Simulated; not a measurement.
## HfO2 (P2_1/c): H_O, q = 0

Aim: the structure, spin and electronic states of H_O in HfO2 (P2_1/c) with charge 0. The model is a cell of 96 host atoms with 1 O taken out and 1 H put in.

Program: an electronic-structure code. Level of theory: plane-wave PAW DFT, r2SCAN; relaxation and single points of a defect supercell. Results are calculated unless marked as measured.

## (1) Starting point

The cell holds 96 atoms: 32 Hf, 63 O and 1 H. Its edges and angles: a = 10.229 Å, b = 10.363 Å, c = 10.593 Å, α = 90.0°, β = 99.5°, γ = 90.0°. It derives from HfO2 (space group P2_1/c). Nearest the centre at fractional (0.535, 0.583, 0.422): H84 at 0.00 Å, Hf73 at 2.04 Å, Hf2 at 2.05 Å, Hf88 at 2.14 Å, O91 at 2.53 Å, O22 at 2.57 Å, O93 at 2.79 Å, O81 at 2.79 Å.

Known beforehand: the electronic dielectric constant, principal values (4.69, 5.07, 5.10), and the static one, principal values (14.94, 18.84, 20.97), from a response run on this crystal (DFPT, PBEsol) at that run's own cell.

The cell's shortest repeat is 10.2 Å.

The total moment is held at 1 μB.

## (2) Relaxation, r2SCAN

Each atom starts 0.05 Å or so off its site in a random direction. Forces are taken at one point at (¼, ¼, ¼). The electron count is odd, so at least one spin is unpaired; this run locks the moment at 1 μB.

q0_M1.relax/input.yaml reads:

```yaml
crystal:
  lattice:
    - [5.1147261, 0.0, 0.00439019]
    - [0.0, 5.18131446, 0.0]
    - [-0.87521973, 0.0, 5.22383692]
  atoms:
    - { symbol: Hf, position: [0.27617736, 0.45817268, 0.70826145] }
    - { symbol: Hf, position: [0.72382264, 0.95817268, 0.79173855] }
    - { symbol: Hf, position: [0.72382264, 0.54182732, 0.29173855] }
    - { symbol: Hf, position: [0.27617736, 0.04182732, 0.20826145] }
    - { symbol: O, position: [0.44799702, 0.74237159, 0.97842199] }
    - { symbol: O, position: [0.55200298, 0.24237159, 0.52157801] }
    - { symbol: O, position: [0.55200298, 0.25762841, 0.02157801] }
    - { symbol: O, position: [0.44799702, 0.75762841, 0.47842199] }
    - { symbol: O, position: [0.06994267, 0.3334755, 0.34426316] }
    - { symbol: O, position: [0.93005733, 0.8334755, 0.15573684] }
    - { symbol: O, position: [0.93005733, 0.6665245, 0.65573684] }
    - { symbol: O, position: [0.06994267, 0.1665245, 0.84426316] }
  supercell: [2, 2, 2]
  defects: [{ substitution: { at: 83, symbol: H } }]
basis:
  ecutwfc: 500
  xc_grid: 2
hamiltonian:
  xc: r2scan
  pseudopotentials: { kind: paw, paw: { folder: soft_1 } }
kpoints:
  mp_grid: { grid: [1, 1, 1], shift: [0.25, 0.25, 0.25] }
magnetization:
  spin_polarized: true
  initial_magnetization: 1
  spin_locking: { lock_magnetization: hard }
scf:
  occupations: { method: fixed }
  max_iter: 100
output:
  forces: true
  charged_corrections:
    epsilon: [[5.04, 0.0, 0.14], [0.0, 5.07, 0.0], [0.14, 0.0, 4.75]]
    static_epsilon: [[20.65, 0.0, 1.35], [0.0, 18.84, 0.0], [1.35, 0.0, 15.26]]
relax:
  f_tol: 0.02
  max_steps: 80
  random_displacement: { amplitude: 0.05, seed: 2561 }
checkpoint:
  write: "../q0_M1.relax.run"
  compress: false
  write_wavefunctions: true
  write_every: 100000
```

Run with:

```
> dft run input.yaml --threads 5 --pin off --max-ram 37683MiB --backend cuda --events-out ev --progress --plain --runs-dir out
```

Numbers of over 12 decimals in the logs are rounded to 6 here.

Log:

```text
[... repeated set-up lines and file paths are left out, and long positions are rounded to six places ...]
Warning: This run holds its total moment fixed (magnetization.spin_locking.lock_magnetization: hard) and mixes its density by anderson or broyden (scf.mixing.algorithm, typed or taken by auto). [...]
Engine: dft, x86_64-unknown-linux-gnu
Pseudopotentials: kind: paw
Pseudopotential: Hf, paw, valence charge 26, recommended cutoff 500 eV (meta_gga), soft_1/Hf.paw
Pseudopotential: O, paw, valence charge 6, recommended cutoff 500 eV (meta_gga), soft_1/O.paw
Pseudopotential: H, paw, valence charge 1, recommended cutoff 500 eV (meta_gga), soft_1/H.paw
Functional definition: r2SCAN
  parameter k0 = 0.174
  parameter k1 = 0.065
  parameter a1 = 4.9479
  exchange = r2scan_x(k0 = k0, k1 = k1, a1 = a1)
  correlation = r2scan_c
device memory: the entry about to start is reckoned to put 11.5 GiB on a device that reports 17.1 GiB free
GPU FFT provider: cuFFT
GPU libraries: cuBLAS 13.8.2, cuFFT 12.4.0, cuSOLVER 12.3.4
Crystal: 96 atoms, lattice volume = 1107.655 Å³
Basis set: ecut = 500 eV, 28081 PW (Γ), exchange–correlation on 150×160×160 points (8 copies of the dense FFT grid, shifted against one another)
Bands: 728, of which v1, the nominal top of the filled ones, is band 606 counted from 1 (605 counted from 0)
Symmetry: 1 space group operations
k-points: 1
Non-local potential: Hf, projectors of the file, l = 0: 3, l = 1: 2, l = 2: 2, l = 3: 3
Non-local potential: O, projectors of the file, l = 0: 2, l = 1: 2, l = 2: 1
Non-local potential: H, projectors of the file, l = 0: 2, l = 1: 1
PAW form: soft (Blöchl's): semilocal exchange-correlation on the pseudo side does not see the compensation charge
PAW frozen core: Hf, regenerated for the run's functional (the file was generated under x = pbe(κ = 0.804, μ = 0.219515), c = pbe(β = 0.066725))
PAW frozen core: O, regenerated for the run's functional (the file was generated under x = pbe(κ = 0.804, μ = 0.219515), c = pbe(β = 0.066725))
PAW one-centre angular grid: Hf, 974 points (default); XC on 224 Gauss nodes
PAW one-centre angular grid: O, 302 points (default); XC on 160 Gauss nodes
PAW one-centre angular grid: H, 302 points (default); XC on 160 Gauss nodes
Initial density: superposition of atomic densities (chi_scale 0.1, normalization cell, long waves kept (reshape's long-wave potential 0.35 eV rms))
Starting moments: Σ|m| = 1 μB on 96 of 96 sites
Initial wavefunctions: pseudopotential atomic-orbital guess
GPU buffer pool allocated for 480000 grid points (all kernels)
GPU transforms: local potential: pruned to the plane-wave sphere, on 75×75×80; band sums: pruned to the plane-wave sphere, on 75×80×80
Functional: x = r2scan, c = r2scan; τ floored in thin density (d = 2e-4 eV/Å³)
SCF iter   1: F=—  HF=-539521.964584 eV  |F-HF|=—  |Δ(HF+E_count)|=         —  Δρ=4.54e-2 (↑4.49e-2 ↓4.54e-2)  dr2=7.68e1  dr2_τ=1.25e0  dr2_m=6.00e-2  M=1.000 μB ∫|m|=1.080 μB  β_m=1.20  ethr=3.10e-3  ⟨swp⟩=5.0  Hψ=4056  notcnv=0  defer=234
preconditioner: auto → Resta (q_TF=auto, 2.769 Å⁻¹)  ε∞=4.6  [insulator: Δε(μ)=0.238 eV  Ē_g=20.031 eV  n_scr=410 (ndim 8)  ℏωp=37.8 eV  f_vac=0.008  ε∞_Penn≈4.6]
spin=Collinear: Resta preconditioning applied to the charge; magnetization (m = ρ↑ − ρ↓) channel mixes plain (no charge-response kernel on spin).
SCF iter   2: F=—  HF=-539513.955749 eV  |F-HF|=—  |Δ(HF+E_count)|=    8.01e0  Δρ=3.09e-2 (↑3.06e-2 ↓3.09e-2)  dr2=3.61e1  dr2_τ=4.46e-1  dr2_m=2.28e-3  M=1.000 μB ∫|m|=1.209 μB  β_m=1.20  ethr=3.10e-3  ⟨swp⟩=2.0  Hψ=2613  notcnv=0  defer=236  κ⁻¹=1.0e0(r=1)
SCF iter   3: F=—  HF=-539510.970184 eV  |F-HF|=—  |Δ(HF+E_count)|=    2.99e0  Δρ=1.37e-2 (↑1.37e-2 ↓1.32e-2)  dr2=7.76e0  dr2_τ=1.36e-1  dr2_m=4.90e-3  M=1.000 μB ∫|m|=1.135 μB  β_m=1.20  ethr=2.98e-3  ⟨swp⟩=3.5  Hψ=3452  notcnv=0  defer=238  κ⁻¹=1.1e-1(r=2)
SCF iter   4: F=—  HF=-539510.109025 eV  |F-HF|=—  |Δ(HF+E_count)|=   8.61e-1  Δρ=5.12e-3 (↑5.12e-3 ↓4.77e-3)  dr2=1.02e0  dr2_τ=1.14e-2  dr2_m=3.00e-3  M=1.000 μB ∫|m|=1.125 μB  β_m=1.20  ethr=6.40e-4  ⟨swp⟩=3.5  Hψ=2743  notcnv=0  defer=241  κ⁻¹=1.3e-2(r=3)
SCF iter   5: F=—  HF=-539510.398631 eV  |F-HF|=—  |Δ(HF+E_count)|=   2.90e-1  Δρ=3.76e-3 (↑3.17e-3 ↓3.76e-3)  dr2=3.54e-1  dr2_τ=9.45e-3  dr2_m=2.54e-3  M=1.000 μB ∫|m|=1.110 μB  β_m=1.20  ethr=8.46e-5  ⟨swp⟩=3.0  Hψ=2438  notcnv=0  defer=241  κ⁻¹=3.2e-3(r=4)
SCF iter   6: F=—  HF=-539510.522769 eV  |F-HF|=—  |Δ(HF+E_count)|=   1.24e-1  Δρ=1.72e-3 (↑1.72e-3 ↓1.46e-3)  dr2=9.78e-2  dr2_τ=1.38e-3  dr2_m=6.97e-4  M=1.000 μB ∫|m|=1.086 μB  β_m=1.20  ethr=2.93e-5  ⟨swp⟩=4.0  Hψ=2439  notcnv=0  defer=241  κ⁻¹=1.3e-3(r=5)
SCF iter   7: F=—  HF=-539510.501634 eV  |F-HF|=—  |Δ(HF+E_count)|=   2.11e-2  Δρ=9.56e-4 (↑8.56e-4 ↓9.56e-4)  dr2=4.12e-2  dr2_τ=3.65e-4  dr2_m=1.28e-4  M=1.000 μB ∫|m|=1.085 μB  β_m=1.20  ethr=8.08e-6  ⟨swp⟩=3.5  Hψ=2435  notcnv=0  defer=241  κ⁻¹=3.7e-4(r=6)
SCF iter   8: F=—  HF=-539510.505271 eV  |F-HF|=—  |Δ(HF+E_count)|=   3.64e-3  Δρ=5.60e-4 (↑5.60e-4 ↓3.38e-4)  dr2=1.07e-2  dr2_τ=3.01e-4  dr2_m=8.24e-4  M=1.000 μB ∫|m|=1.089 μB  β_m=1.20  ethr=3.41e-6  ⟨swp⟩=4.0  Hψ=2427  notcnv=0  defer=241  κ⁻¹=7.4e-5(r=7)
SCF iter   9: F=—  HF=-539510.498789 eV  |F-HF|=—  |Δ(HF+E_count)|=   6.48e-3  Δρ=4.38e-4 (↑4.38e-4 ↓2.83e-4)  dr2=8.39e-3  dr2_τ=1.26e-4  dr2_m=2.74e-4  M=1.000 μB ∫|m|=1.085 μB  β_m=1.20  ethr=8.86e-7  ⟨swp⟩=2.0  Hψ=2819  notcnv=0  defer=241  κ⁻¹=1.0e-5(r=8)
SCF iter  10: F=—  HF=-539510.507660 eV  |F-HF|=—  |Δ(HF+E_count)|=   8.87e-3  Δρ=2.22e-4 (↑2.22e-4 ↓2.17e-4)  dr2=1.75e-3  dr2_τ=3.48e-5  dr2_m=2.00e-5  M=1.000 μB ∫|m|=1.086 μB  β_m=1.20  ethr=6.93e-7  ⟨swp⟩=3.5  Hψ=2433  notcnv=0  defer=241  κ⁻¹=1.0e-5(r=8)
SCF iter  11: F=—  HF=-539510.509698 eV  |F-HF|=—  |Δ(HF+E_count)|=   2.04e-3  Δρ=1.75e-4 (↑1.75e-4 ↓1.37e-4)  dr2=9.38e-4  dr2_τ=2.12e-5  dr2_m=3.80e-5  M=1.000 μB ∫|m|=1.084 μB  β_m=1.20  ethr=1.45e-7  ⟨swp⟩=2.5  Hψ=2555  notcnv=0  defer=241  κ⁻¹=1.9e-5(r=8)
SCF iter  12: F=—  HF=-539510.509908 eV  |F-HF|=—  |Δ(HF+E_count)|=   2.11e-4  Δρ=1.09e-4 (↑1.09e-4 ↓1.05e-4)  dr2=3.63e-4  dr2_τ=5.86e-6  dr2_m=3.81e-6  M=1.000 μB ∫|m|=1.084 μB  β_m=1.20  ethr=7.74e-8  ⟨swp⟩=2.5  Hψ=2423  notcnv=0  defer=241  κ⁻¹=7.0e-5(r=8)
SCF iter  13: F=—  HF=-539510.510045 eV  |F-HF|=—  |Δ(HF+E_count)|=   1.37e-4  Δρ=3.41e-5 (↑3.41e-5 ↓3.23e-5)  dr2=3.83e-5  dr2_τ=5.32e-7  dr2_m=7.05e-7  M=1.000 μB ∫|m|=1.084 μB  β_m=1.20  ethr=3.00e-8  ⟨swp⟩=2.5  Hψ=2432  notcnv=0  defer=241  κ⁻¹=7.9e-5(r=8)
[...]
relax step   7: F+E_penalty+E_count = -539512.68391391 eV  Δ(F+E_penalty+E_count) = -2.652e-3 eV  max|allowed force component| = 2.607e-2 eV/Å  Δτ_max = 0.0104 Å  (7 SCF iters, dr2 threshold 9.95e-7 eV, accepted)
relax step   8: F+E_penalty+E_count = -539512.68370950 eV  Δ(F+E_penalty+E_count) = +2.044e-4 eV  max|allowed force component| = 3.663e-2 eV/Å  Δτ_max = 0.0214 Å  (9 SCF iters, rejected (line search))
SCF iter   1: F=—  HF=-539512.676174 eV  |F-HF|=—  |Δ(HF+E_count)|=         —  Δρ=2.04e-4 (↑2.00e-4 ↓2.04e-4)  dr2=1.04e-3  dr2_τ=2.75e-3  dr2_m=8.66e-6  M=1.000 μB ∫|m|=1.073 μB  β_m=1.20  ethr=5.26e-7  ⟨swp⟩=5.0  Hψ=3397  notcnv=0  defer=241
SCF iter   2: F=—  HF=-539512.677911 eV  |F-HF|=—  |Δ(HF+E_count)|=   1.74e-3  Δρ=1.41e-4 (↑1.41e-4 ↓1.41e-4)  dr2=5.10e-4  dr2_τ=7.51e-6  dr2_m=1.45e-7  M=1.000 μB ∫|m|=1.073 μB  β_m=1.20  ethr=8.61e-8  ⟨swp⟩=2.0  Hψ=2828  notcnv=0  defer=241  κ⁻¹=1.0e0(r=1)
SCF iter   3: F=—  HF=-539512.677915 eV  |F-HF|=—  |Δ(HF+E_count)|=   4.06e-6  Δρ=7.41e-5 (↑7.39e-5 ↓7.41e-5)  dr2=1.40e-4  dr2_τ=1.79e-6  dr2_m=1.14e-7  M=1.000 μB ∫|m|=1.073 μB  β_m=1.20  ethr=4.21e-8  ⟨swp⟩=2.0  Hψ=2177  notcnv=0  defer=236  κ⁻¹=4.6e-2(r=2)
SCF iter   4: F=—  HF=-539512.684567 eV  |F-HF|=—  |Δ(HF+E_count)|=   6.65e-3  Δρ=2.88e-5 (↑2.88e-5 ↓2.86e-5)  dr2=2.46e-5  dr2_τ=2.49e-7  dr2_m=3.48e-8  M=1.000 μB ∫|m|=1.073 μB  β_m=1.20  ethr=1.16e-8  ⟨swp⟩=2.5  Hψ=2430  notcnv=0  defer=236  κ⁻¹=1.0e-3(r=3)
SCF iter   5: F=—  HF=-539512.684569 eV  |F-HF|=—  |Δ(HF+E_count)|=   2.03e-6  Δρ=1.30e-5 (↑1.24e-5 ↓1.30e-5)  dr2=6.03e-6  dr2_τ=6.27e-8  dr2_m=3.68e-8  M=1.000 μB ∫|m|=1.073 μB  β_m=1.20  ethr=2.03e-9  ⟨swp⟩=2.0  Hψ=2368  notcnv=0  defer=236  κ⁻¹=5.0e-4(r=4)
SCF iter   6: F=—  HF=-539512.684569 eV  |F-HF|=—  |Δ(HF+E_count)|=   3.17e-8  Δρ=4.90e-6 (↑4.85e-6 ↓4.90e-6)  dr2=8.35e-7  dr2_τ=1.31e-8  dr2_m=1.00e-8  M=1.000 μB ∫|m|=1.073 μB  β_m=1.20  ethr=4.98e-10  ⟨swp⟩=2.5  Hψ=2430  notcnv=0  defer=236  κ⁻¹=1.8e-4(r=5)
SCF iter   7: F=—  HF=-539512.684569 eV  |F-HF|=—  |Δ(HF+E_count)|=   1.30e-7  Δρ=3.61e-6 (↑3.60e-6 ↓3.61e-6)  dr2=3.05e-7  dr2_τ=4.15e-9  dr2_m=7.36e-10  M=1.000 μB ∫|m|=1.073 μB  β_m=1.20  ethr=6.90e-11  ⟨swp⟩=2.5  Hψ=2369  notcnv=0  defer=236  κ⁻¹=2.9e-5(r=6)
SCF iter   8: F=-539512.684569 eV  HF=-539512.684569 eV  |F-HF|=6.43e-8  |Δ(HF+E_count)|=   1.53e-7  Δρ=2.26e-6 (↑2.25e-6 ↓2.26e-6)  dr2=8.55e-8  dr2_τ=1.49e-9  dr2_m=5.34e-10  M=1.000 μB ∫|m|=1.073 μB  ethr=8.26e-12  ⟨swp⟩=2.5  Hψ=4879  notcnv=0
SCF 9 converged in 8 iterations: F = -539512.684569 eV  dr2 = 8.55e-8
relax step   9: F+E_penalty+E_count = -539512.68456944 eV  Δ(F+E_penalty+E_count) = -6.555e-4 eV  max|allowed force component| = 1.154e-2 eV/Å  Δτ_max = 0.0102 Å  (8 SCF iters, accepted)
NSCF: frozen V_eff on 1 k-points
the band table was solved once a step of the walk had ended and its energy, with any forces and stress, was formed, with the checks that follow a solve (6107 applications of the Hamiltonian). They found nothing against the state; [...]
iter 1 solved again at ethr=7.07e-12 eV; its pass at ethr=3.10e-3 eV (dr2=8.56e-8 eV) is discarded
SCF iter   1: F=—  HF=-539512.684569 eV  |F-HF|=—  |Δ(HF+E_count)|=         —  Δρ=2.26e-6 (↑2.25e-6 ↓2.26e-6)  dr2=8.55e-8  dr2_τ=1.49e-9  dr2_m=5.34e-10  M=1.000 μB ∫|m|=1.073 μB  β_m=1.20  ethr=7.07e-12  ⟨swp⟩=2.0  Hψ=5255  notcnv=0
SCF iter   2: F=-539512.684569 eV  HF=-539512.684569 eV  |F-HF|=3.85e-8  |Δ(HF+E_count)|=   3.11e-8  Δρ=1.73e-6 (↑1.73e-6 ↓1.73e-6)  dr2=5.52e-8  dr2_τ=7.84e-10  dr2_m=2.21e-11  M=1.000 μB ∫|m|=1.073 μB  ethr=7.06e-12  ⟨swp⟩=3.0  Hψ=3696  notcnv=0
SCF 10 converged in 2 iterations: F = -539512.684569 eV  dr2 = 5.52e-8
NSCF: frozen V_eff on 1 k-points
the band table was solved once a step of the walk had ended and its energy, with any forces and stress, was formed, with the checks that follow a solve (4535 applications of the Hamiltonian). They found nothing against the state; [...]
SCF converged after 2 iterations
Stability not checked: this state was not tested for a lower state beside it, because the mixer in use, unlike msr1, does not test its closes by its own steps (another_mixer; see scf.mixing.algorithm and scf.lower_state_search)
Magnetization: 1.0000 μB (606.0000 up, 605.0000 down)
Absolute magnetization: 1.0870 μB (∫|ρ↑−ρ↓|, with the PAW one-centre terms)
Spin contamination: 0.0023 ħ² per cell (⟨S²⟩ above its minimum at these occupations)
Per-site moments (μB) at R_I (Å): [(0.000598568, 0.835352), (0.00660629, 0.837196), (0.0011565, 0.839848), [... 93 left out ...]
Free energy (F): -539512.684569 eV
Harris-Foulkes:  -539512.684569 eV  (|F-HF|=3.85e-8)
Internal energy: -539512.684569 eV  (E = F + TS)
E sigma→0 (E₀):  -539512.684569 eV
Fermi energy:    16.637169 (↑ 16.637169, ↓ 12.447334) eV
--- Per-component energies (eV) ---
  E_band       = -2330.209203
  E_kinetic    = 23704.568934
  E_local      = -237133.514892  (includes V_loc(G=0)·N_el)
  E_nonlocal   = 5218.372907
  E_hartree    = 112751.115413
  E_xc         = -12568.347039
  E_vxc        = -15455.026683  (∫ρ·V_xc dr)
  E_paw        = -257537.111841  (= ΣΔE_a)
  E_vpaw       = -5021.249251  (= ΣTr[D̂ρ^β])
  E_aug_tail   = 0.019829  (compensation charges beyond the density's cutoff)
  E_vtau       = 854.390460  (kinetic-family band-sum trace: ∫τ·v_τ [+ j·A + Jᵃ·Aᵃ] dr)
  E_ewald      = -173956.065321
  E_core_change = 8.277441  (= ΣΔE_core)
  E_smearing   = -0.000000  (= −TS)
  E_closure    = -0.000000  (closes the sum)
  Σ components = -539512.684569   (vs F -539512.684569, Δ=0.00e0)
--- Forces (eV/Å), atoms counted from 1 ---
  atom   1  Hf     0.00040498     0.00165022     0.00305218
  atom   2  Hf     0.00635015     0.00679667     0.00509168
  [... 8 atoms left out ...]
  atom  11  O      0.00200622    -0.00803043    -0.00576234
  [... 10 atoms left out ...]
  atom  22  O      0.00128896    -0.00205585     0.00242844
  [... 12 atoms left out ...]
  atom  35  O      0.00161511    -0.00561841     0.00098430
  [... 37 atoms left out ...]
  atom  73  Hf     0.00300080     0.00189917     0.00242057
  [... 7 atoms left out ...]
  atom  81  O     -0.00147022     0.00219146     0.00452921
  [... 2 atoms left out ...]
  atom  84  H     -0.00152158     0.00021790    -0.00040574
  [... 3 atoms left out ...]
  atom  88  Hf    -0.00651219    -0.00588966     0.00045752
  [... 2 atoms left out ...]
  atom  91  O     -0.00475052    -0.00010312    -0.00009384
  [... 1 atom left out ...]
  atom  93  O      0.00033624    -0.00300107    -0.00401128
  [... 3 atoms left out ...]
  max |Σ_I F_I| component: 1.49e-3 eV/Å
--- Band table (eV) ---
  k-point 0 ↑: bands = ["-49.5934", "-49.5576", "-49.5221", "-49.4406", [... 720 left out ...] "21.7769", "21.7916", "21.8256", "21.8844"]
  k-point 0 ↓: bands = ["-49.5855", "-49.5539", "-49.5219", "-49.4404", [... 720 left out ...] "21.7886", "21.8084", "21.8372", "21.8978"]
--- Relaxed structure (9 steps of the walk, 8 accepted, 0 SCFs on fresh bases) ---
  F+E_penalty+E_count = -539512.68456944 eV   max|allowed force component| = 1.154e-2 eV/Å
  atoms:
    - { symbol: Hf, position: [0.135937, 0.227757, 0.353875] }
    - { symbol: Hf, position: [0.355630, 0.475748, 0.395475] }
    [... 8 atoms left out ...]
    - { symbol: O, position: [0.467522, 0.338661, 0.327422] }
    [... 10 atoms left out ...]
    - { symbol: O, position: [0.466366, 0.419105, 0.572983] }
    [... 12 atoms left out ...]
    - { symbol: O, position: [0.464077, 0.828289, 0.331159] }
    [... 37 atoms left out ...]
    - { symbol: Hf, position: [0.641509, 0.725055, 0.351211] }
    [... 7 atoms left out ...]
    - { symbol: O, position: [0.534317, 0.664507, 0.174692] }
    [... 2 atoms left out ...]
    - { symbol: H, position: [0.528787, 0.587668, 0.430105] }
    [... 3 atoms left out ...]
    - { symbol: Hf, position: [0.641258, 0.518293, 0.608504] }
    [... 2 atoms left out ...]
    - { symbol: O, position: [0.769475, 0.628214, 0.511789] }
    [... 1 atom left out ...]
    - { symbol: O, position: [0.535124, 0.664951, 0.671265] }
    [... 3 atoms left out ...]
```

It took 41 s on 1 × NVIDIA H100 80GB HBM3 with 5 threads of AMD EPYC 7R13 (Zen 3), shared host; peak memory 4.3 GiB.

Relaxation path:

| step | energy less that of the first step (eV) | largest force component (eV/Å) |
| --- | --- | --- |
| 1 | 0.0000 | 2.0337 |
| 2 | -1.3390 | 1.1388 |
| 3 | -2.0216 | 0.7155 |
| 4 | -2.1137 | 0.3592 |
| 5 | -2.1616 | 0.1559 |
| 6 | -2.1712 | 0.0726 |
| 7 | -2.1739 | 0.0261 |
| 8 | -2.1737 | 0.0366 |
| 9 | -2.1745 | 0.0115 |

Relaxation step 8 was tried and not accepted.

The atoms that moved most (Å, from the sites as typed, ahead of the random displacement, the mean shift of all atoms taken out):

```
atom      dx      dy      dz  length
 O78   0.123   0.022  -0.062   0.139
 H84  -0.081   0.045   0.080   0.122
 Hf2  -0.068  -0.036  -0.008   0.077
 O91  -0.073  -0.007   0.007   0.073
Hf50  -0.060   0.019  -0.019   0.066
Hf73   0.036  -0.043  -0.034   0.065
 O35  -0.020  -0.053   0.031   0.064
 O22   0.018   0.023  -0.054   0.062
```

The largest force component ends at 0.0115 eV/Å, within the tolerance of 0.02 eV/Å. The energy fell by 2.17 eV, counted from the randomly displaced start.

Neighbours of H84 at the end:

```csv
atom,distance (Å)
Hf73,2.091
Hf2,2.098
Hf88,2.167
O22,2.463
O91,2.507
O93,2.668
O35,2.743
O81,2.830
O11,2.830
O43,2.876
O30,2.885
```

[end of part 1 of 2]

[Logs are printed without paths, hosts, clocks, repeated set-up lines and the standing remarks that a program may print on its own settings, such as how far it seeks lower states.]

[Hosts, paths, dates, database ids (printed as entryN), source tags and the programs' standing remarks are cut or masked in the printed files.]

[A defect's name tells the site on which it was built; relaxed atoms can leave that site.]

[For some hosts the program warned that the k-mesh of the response run may be too coarse for force constants and the static dielectric constant; such warnings are not shown here.]
